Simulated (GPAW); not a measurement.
# AlP: optical spectrum from first principles

Wanted: where AlP starts to absorb, how strongly, and its refractive index. The cell comes from an older database entry, whose edges can differ from later determinations, mostly by under a per cent.

Calculated with GPAW 26.7.0; DFT, PBE, plane-wave PAW (GPAW data sets), scalar-relativistic, RPA, optical limit.

Most raw output is cut from this account.

The database entry behind the starting cell differs from later determinations by our own check (0.1 to 0.3 % short, probably kX units), so it need not match the best structure at ambient conditions.

## Step 1: Set-up

The structure is cubic, space group F-43m (No. 216). The conventional cell has a = 5.451 Å, b = 5.451 Å, c = 5.451 Å, α = 90.00°, β = 90.00°, γ = 90.00°. P has 4 Al at 2.36 Å nearest. Nearest to Al lie 4 P at 2.36 Å. Farther neighbours are not listed.

## Step 2: Ground state

First the ground state: is it a metal or has it a gap?

This step: DFT, PBE, plane-wave PAW (GPAW data sets), scalar-relativistic, ground state (GPAW 26.7.0).

gs.py reads:

```python
from ase import Atoms
from ase.dft.bandgap import bandgap
from gpaw import GPAW, PW, FermiDirac

atoms = Atoms(['P', 'Al'],
              cell=[[0.00000000, 2.72550000, 2.72550000],
                    [2.72550000, 0.00000000, 2.72550000],
                    [2.72550000, 2.72550000, 0.00000000]],
              scaled_positions=[[0.75000000, 0.75000000, 0.75000000],
                                [0.00000000, 0.00000000, 0.00000000]],
              pbc=[True, True, True])
atoms.calc = GPAW(mode=PW(450), xc='PBE', kpts={'size': (7, 7, 7), 'gamma': True},
                  occupations=FermiDirac(0.05), maxiter=150, txt='gs.txt')
print('energy (eV)', atoms.get_potential_energy())
print('Fermi level (eV)', atoms.calc.get_fermi_level())
print('valence electrons', atoms.calc.get_number_of_electrons())
print('gap (eV)', bandgap(atoms.calc, output=None)[0])
print('direct gap (eV)', bandgap(atoms.calc, direct=True, output=None)[0])
atoms.calc.write('gs.gpw')
```

Command:

```bash
> OMP_NUM_THREADS=1 python gs.py
```

It took 2.8 s on 1 thread of Arm Neoverse V2, shared host; peak memory 0.13 GiB.

Numbers from this step:

```
energy                 : -10.32 eV
Fermi energy           : 5.133 eV
gap on the k-mesh      : 1.696 eV
direct gap on the mesh : 3.343 eV
electrons              : 8
```

There is a gap, 1.70 eV on this mesh (points off the mesh can give less), so no carriers' term is needed.

## Step 3: Bands for the response

The response needs many more empty bands than the density does.

This step: DFT, PBE, plane-wave PAW (GPAW data sets), scalar-relativistic, bands at fixed density (GPAW 26.7.0).

nscf.py reads:

```python
from ase.dft.bandgap import bandgap
from gpaw import GPAW, FermiDirac

calc = GPAW('gs.gpw').fixed_density(kpts={'size': (16, 16, 16), 'gamma': True}, nbands=32, convergence={'bands': 26},
                                    occupations=FermiDirac(0.001), txt='nscf.txt')
print('gap (eV)', bandgap(calc, output=None)[0])
print('direct gap (eV)', bandgap(calc, direct=True, output=None)[0])
print('top band over the Fermi level (eV)', min(calc.get_eigenvalues(kpt=k)[25] for k in range(len(calc.get_ibz_k_points()))) - calc.get_fermi_level())
calc.write('full.gpw', mode='all')
```

Command:

```bash
> OMP_NUM_THREADS=1 python nscf.py
```

The job ended after 48 s (1 thread; peak memory 0.22 GiB).

This step gave:

| Item | Value |
| --- | --- |
| gap on the k-mesh | 1.567 eV |

## Step 4: Dielectric function, RPA

Local fields let the induced charge screen the field inside the cell, which as a rule lowers ε, most along directions where the density is uneven.

This step: DFT, PBE, plane-wave PAW (GPAW data sets), scalar-relativistic, RPA, optical limit (GPAW 26.7.0).

df.py reads:

```python
from gpaw.response.df import DielectricFunction

df = DielectricFunction('full.gpw', frequencies={'type': 'nonlinear', 'domega0': 0.03, 'omega2': 8},
                        ecut=50,
                        eta=0.15,
                        nbands=26,
                        txt='df.txt')
for direction in ['x']:
    df.get_dielectric_function(xc='RPA', direction=direction, filename=f'df_{direction}.csv')
```

Command:

```bash
> OMP_NUM_THREADS=1 python df.py
```

Run time: 5.9 s. Hardware: 1 thread; peak memory 0.22 GiB.

Numbers from this step:

```
electronic dielectric constant ε∞, mean over x, y and z (by symmetry where fewer were run) : 7.601
main peak of Im epsilon, first axis                                                        : 4.484 eV
centre of weight of the strongest loss peak in the window                                  : 16.72 eV
```

Some rows of df_x.csv (energy; Re and Im without local fields; Re and Im with them):

```text
0.000000, 8.637706, 0.000000, 7.601452, -0.000000
0.555532, 8.737828, 0.055123, 7.684696, 0.045821
1.143969, 9.083881, 0.125509, 7.972207, 0.104215
1.768324, 9.814075, 0.237175, 8.577962, 0.196571
2.431988, 11.295732, 0.472613, 9.804484, 0.390887
3.138794, 14.903433, 1.342815, 12.789093, 1.117826
3.893091, 21.678683, 12.822048, 17.978692, 10.617913
4.699832, 0.013375, 24.247758, 1.971482, 20.162187
5.564682, -3.658728, 15.012867, -1.438410, 11.913323
6.494155, -5.462176, 6.668814, -4.012523, 6.183041
7.495775, -4.032248, 4.216277, -2.799465, 4.114819
8.578281, -3.180816, 2.365344, -2.308816, 2.584209
9.751884, -2.319768, 1.452443, -1.807616, 1.782155
11.028587, -1.579395, 0.843854, -1.317381, 1.199598
12.422601, -0.881996, 0.503886, -0.750516, 0.665745
13.950874, -0.411753, 0.308636, -0.326260, 0.392627
15.633783, -0.139558, 0.243055, -0.023834, 0.316405
17.496047, 0.084812, 0.138238, 0.129990, 0.260749
19.567954, 0.284213, 0.083606, 0.294385, 0.169156
```

Values under the direct gap are tails of Lorentzian lines. The Im ε, E ∥ x by photon energy; read off at these points:

| photon energy (eV) | Im ε, E ∥ x |
| --- | --- |
| 0.0 | 0 |
| 0.5 | 0.0410 |
| 1.0 | 0.0883 |
| 1.5 | 0.151 |
| 2.0 | 0.247 |
| 2.5 | 0.423 |
| 3.0 | 0.856 |
| 3.5 | 3.15 |
| 4.0 | 12.5 |
| 4.5 | 22.4 |
| 5.0 | 15.5 |
| 5.5 | 11.6 |
| 6.0 | 9.52 |
| 6.5 | 6.16 |
| 7.0 | 5.06 |
| 7.5 | 4.11 |
| 8.0 | 3.37 |
| 8.5 | 2.67 |
| 9.0 | 2.36 |
| 9.5 | 2.03 |
| 10.0 | 1.63 |
| 10.5 | 1.37 |
| 11.0 | 1.22 |
| 11.5 | 0.952 |
| 12.0 | 0.737 |
| 12.5 | 0.650 |
| 13.0 | 0.650 |
| 13.5 | 0.444 |
| 14.0 | 0.396 |
| 14.5 | 0.397 |
| 15.0 | 0.339 |
| 15.5 | 0.327 |
| 16.0 | 0.317 |
| 16.5 | 0.329 |
| 17.0 | 0.312 |
| 17.5 | 0.261 |
| 18.0 | 0.247 |
| 18.5 | 0.240 |
| 19.0 | 0.177 |
| 19.5 | 0.170 |

Table of Re ε, E ∥ x by photon energy:

| photon energy (eV) | Re ε, E ∥ x |
| --- | --- |
| 0.0 | 7.60 |
| 0.5 | 7.67 |
| 1.0 | 7.88 |
| 1.5 | 8.27 |
| 2.0 | 8.92 |
| 2.5 | 9.99 |
| 3.0 | 11.9 |
| 3.5 | 16.2 |
| 4.0 | 17.2 |
| 4.5 | 7.57 |
| 5.0 | -3.58 |
| 5.5 | -0.855 |
| 6.0 | -2.77 |
| 6.5 | -3.99 |
| 7.0 | -3.53 |
| 7.5 | -2.80 |
| 8.0 | -2.33 |
| 8.5 | -2.37 |
| 9.0 | -1.84 |
| 9.5 | -1.82 |
| 10.0 | -1.61 |
| 10.5 | -1.47 |
| 11.0 | -1.32 |
| 11.5 | -1.18 |
| 12.0 | -0.895 |
| 12.5 | -0.707 |
| 13.0 | -0.694 |
| 13.5 | -0.512 |
| 14.0 | -0.307 |
| 14.5 | -0.261 |
| 15.0 | -0.123 |
| 15.5 | -0.0585 |
| 16.0 | 0.0189 |
| 16.5 | 0.0907 |
| 17.0 | 0.0944 |
| 17.5 | 0.130 |
| 18.0 | 0.194 |
| 18.5 | 0.201 |
| 19.0 | 0.240 |
| 19.5 | 0.291 |

The reflectivity at normal incidence, E ∥ x has structure finer than the step of the table below, so its rows give means over 0.5 eV, whole bins alone (the curve runs from 0 to 19.9 eV). Peaks (eV: height): 5.03: 54.6, 6.28: 54.4, 11.71: 53.3, 13.25: 50.5.

The reflectivity at normal incidence, E ∥ x by photon energy; means over each step:

| photon energy (eV) | reflectivity at normal incidence, E ∥ x (%) |
| --- | --- |
| 0.5 | 22.0 |
| 1.0 | 22.6 |
| 1.5 | 23.5 |
| 2.0 | 24.9 |
| 2.5 | 27.0 |
| 3.0 | 30.6 |
| 3.5 | 36.8 |
| 4.0 | 43.5 |
| 4.5 | 50.7 |
| 5.0 | 52.7 |
| 5.5 | 47.2 |
| 6.0 | 50.4 |
| 6.5 | 52.3 |
| 7.0 | 50.9 |
| 7.5 | 49.2 |
| 8.0 | 48.0 |
| 8.5 | 49.5 |
| 9.0 | 46.2 |
| 9.5 | 47.6 |
| 10.0 | 47.6 |
| 10.5 | 48.6 |
| 11.0 | 48.2 |
| 11.5 | 51.1 |
| 12.0 | 49.8 |
| 12.5 | 45.7 |
| 13.0 | 46.2 |
| 13.5 | 48.8 |
| 14.0 | 41.2 |
| 14.5 | 38.0 |
| 15.0 | 33.1 |
| 15.5 | 27.7 |
| 16.0 | 22.9 |
| 16.5 | 18.7 |
| 17.0 | 18.5 |
| 17.5 | 16.8 |
| 18.0 | 13.6 |
| 18.5 | 13.0 |
| 19.0 | 11.3 |
| 19.5 | 8.89 |

The refractive index n and extinction k by photon energy:

| photon energy (eV) | n | k |
| --- | --- | --- |
| 0 | 2.76 | 0 |
| 1 | 2.81 | 0.0157 |
| 2 | 2.99 | 0.0414 |
| 3 | 3.46 | 0.124 |
| 4 | 4.38 | 1.42 |
| 5 | 2.48 | 3.12 |
| 6 | 1.89 | 2.52 |
| 7 | 1.15 | 2.20 |
| 8 | 0.939 | 1.79 |
| 9 | 0.759 | 1.55 |
| 10 | 0.583 | 1.40 |
| 11 | 0.488 | 1.25 |
| 12 | 0.364 | 1.01 |
| 13 | 0.358 | 0.907 |
| 14 | 0.312 | 0.635 |
| 15 | 0.345 | 0.492 |
| 16 | 0.410 | 0.386 |
| 17 | 0.458 | 0.340 |
| 18 | 0.504 | 0.245 |
| 19 | 0.518 | 0.171 |

Values under the direct gap are tails of Lorentzian lines. The Im ε, E ∥ x by photon energy; read off at these points:

| photon energy (eV) | without local fields | with local fields |
| --- | --- | --- |
| 0.0 | 0 | 0 |
| 0.5 | 0.0493 | 0.0410 |
| 1.0 | 0.106 | 0.0883 |
| 1.5 | 0.182 | 0.151 |
| 2.0 | 0.298 | 0.247 |
| 2.5 | 0.512 | 0.423 |
| 3.0 | 1.03 | 0.856 |
| 3.5 | 3.72 | 3.15 |
| 4.0 | 15.3 | 12.5 |
| 4.5 | 28.3 | 22.4 |
| 5.0 | 17.3 | 15.5 |
| 5.5 | 15.0 | 11.6 |
| 6.0 | 11.1 | 9.52 |
| 6.5 | 6.65 | 6.16 |
| 7.0 | 5.29 | 5.06 |
| 7.5 | 4.21 | 4.11 |
| 8.0 | 3.50 | 3.37 |
| 8.5 | 2.47 | 2.67 |
| 9.0 | 2.19 | 2.36 |
| 9.5 | 1.73 | 2.03 |
| 10.0 | 1.34 | 1.63 |
| 10.5 | 1.02 | 1.37 |
| 11.0 | 0.861 | 1.22 |
| 11.5 | 0.650 | 0.952 |
| 12.0 | 0.547 | 0.737 |
| 12.5 | 0.504 | 0.650 |
| 13.0 | 0.425 | 0.650 |
| 13.5 | 0.311 | 0.444 |
| 14.0 | 0.316 | 0.396 |
| 14.5 | 0.298 | 0.397 |
| 15.0 | 0.272 | 0.339 |
| 15.5 | 0.243 | 0.327 |
| 16.0 | 0.222 | 0.317 |
| 16.5 | 0.207 | 0.329 |
| 17.0 | 0.160 | 0.312 |
| 17.5 | 0.138 | 0.261 |
| 18.0 | 0.133 | 0.247 |
| 18.5 | 0.111 | 0.240 |
| 19.0 | 0.0814 | 0.177 |
| 19.5 | 0.0847 | 0.170 |

Optical constants at common wavelengths, from n + ik = √ε:

| wavelength (nm) | n | k | R (%) | 1/α |
| --- | --- | --- | --- | --- |
| 1064 | 2.83 | 0.019 | 22.8 | 4.5 µm |
| 532 | 3.09 | 0.056 | 26.2 | 750 nm |
| 450 | 3.29 | 0.089 | 28.5 | 402 nm |
| 405 | 3.51 | 0.136 | 31.0 | 236 nm |
| 365 | 3.89 | 0.282 | 35.1 | 103 nm |
| 308 | 4.38 | 1.472 | 43.7 | 17 nm |
| 248 | 2.48 | 3.121 | 54.6 | 6.3 nm |

Below the direct gap, k and the depth come from the tails of the Lorentzian lines, not from transitions.

Rows near the edge hang on the gap, which this functional as a rule makes too small, and phonon-assisted absorption is left out.

## Step 5: What came out

| Property | Result |
| --- | --- |
| electronic dielectric constant ε∞, mean over x, y and z (by symmetry where fewer were run) (RPA) | 7.60 |
| main peak of Im epsilon, first axis | 4.48 eV |
| centre of weight of the strongest loss peak in the window, first axis | 16.7 eV |

**Reading.** At this level (PBE, RPA) AlP has ε∞ = 7.60 and n = 2.79 at 1550 nm, and Im ε peaks at 4.5 eV. On the mesh the gap is 1.57 eV and the least direct gap 3.34 eV, so on this mesh the band edges lie at different points. Local fields change the static value along x from 8.64 to 7.60 (-12 %). Distinct maxima of Im ε, read by a parabola through the highest points, lie at 4.48 eV (23) and 5.59 eV (12). Excitons and phonon-assisted transitions are missing; PBE gaps are as a rule too small, which pulls the onset down and ε∞ up. The sum runs over mesh points, so small or evenly spaced maxima can still be ripples of the mesh. Besides steps told in other documents, this task had 1 run with a known fault of program or setting; those not told in a step above aren't shown.

[Machine, clock and banner lines and Python warnings are left out of the logs.]

[Logs are printed without paths, hosts, clocks, repeated set-up lines and the standing remarks that a program may print on its own settings, such as how far it seeks lower states.]

[Hosts, paths, dates, database ids (printed as entryN), source tags and the programs' standing remarks are cut or masked in the printed files.]
